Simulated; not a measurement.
## Fe3P: parallel and opposed starts: cost of one run

PBEsol; plane-wave spin-polarised DFT, collinear, default PAW files, self-consistent single point. The cell holds 16 atoms.

Input file input.yaml:

```yaml
crystal:
  lattice:
    - [-4.5496157207, 4.5496157207, 2.1946608048]
    - [4.5496157207, -4.5496157207, 2.1946608048]
    - [4.5496157207, 4.5496157207, -2.1946608048]
  atoms:
    - { symbol: Fe, position: [0.52879032, 0.86349597, 0.38846481], spin: 2.8 }
    - { symbol: Fe, position: [0.13650403, 0.52496884, 0.66529435], spin: -2.8 }
    - { symbol: Fe, position: [0.85967449, 0.47120968, 0.33470565], spin: 2.8 }
[... 7 atom lines left out ...]
    - { symbol: Fe, position: [0.6571033, 0.84205829, 0.02149111], spin: 2.8 }
    - { symbol: Fe, position: [0.36438781, 0.3428967, 0.18495499], spin: -2.8 }
    - { symbol: P, position: [0.96080588, 0.70947302, 0.6637226] }
    - { symbol: P, position: [0.29052698, 0.95424958, 0.25133286] }
    - { symbol: P, position: [0.70291672, 0.03919412, 0.74866714] }
    - { symbol: P, position: [0.04575042, 0.29708328, 0.3362774] }
magnetization:
  spin_polarized: true
kpoints:
  mp_grid: { grid: [10, 10, 10] }
hamiltonian:
  xc: pbesol
scf:
  occupations: { method: fermi_dirac, width: 0.15 }
checkpoint:
  write: ground.run
  compress: false
  write_wavefunctions: false
  write_every: 100000
```

Command:

```console
$ dft run input.yaml --threads 32 --pin off --max-ram 92160MiB --backend cuda --events-out ev --progress --plain --runs-dir out --max-vram 78GiB
```

The cutoff in use is 420 eV. For reference, a run of the same kind (16 atoms, 144 k-points, 150 bands, 3,555 plane waves and two spins; 17 SCF cycles) took 18 s and 1.3 GiB on the same hardware.

In doubt: warnings of the run leave room for a lower electronic state (in some of the runs), so energies may not be the lowest and differences between runs may mislead.

What time and memory should one allow on 1 × NVIDIA GB200 with 32 threads of Arm Neoverse V2, shared host?

A cutoff of 420 eV is a sphere of radius 10.5 Å⁻¹, so a cell of 182 Å³ holds about V·G³/6π² = 3,551 plane waves. Symmetry cuts the 10×10×10 mesh from 1000 to 504 points. The run has 504 k-points, 150 bands, 3,555 plane waves and two spins. Taking the work of a cycle as k-points × spins × bands × plane waves, that is 3.5 times the reference, or 62 s at the reference's 17 cycles. The run needed 44 SCF cycles, which makes it about 2.7 min. Measured: about 2.6 min, with a peak of 2.9 GiB of host memory. The estimate holds within 25 %.

[Logs and program files are shortened in this print: banners, set-up blocks, solver, clock and traceback lines can be left out without a mark of their own.]

[Logs are printed without paths, hosts, clocks, repeated set-up lines and the standing remarks that a program may print on its own settings, such as how far it seeks lower states.]

[Hosts, paths, dates, database ids (printed as entryN), source tags and the programs' standing remarks are cut or masked in the printed files.]

[Where a cell is said to come from a database of computed structures, the database is the Materials Project.]
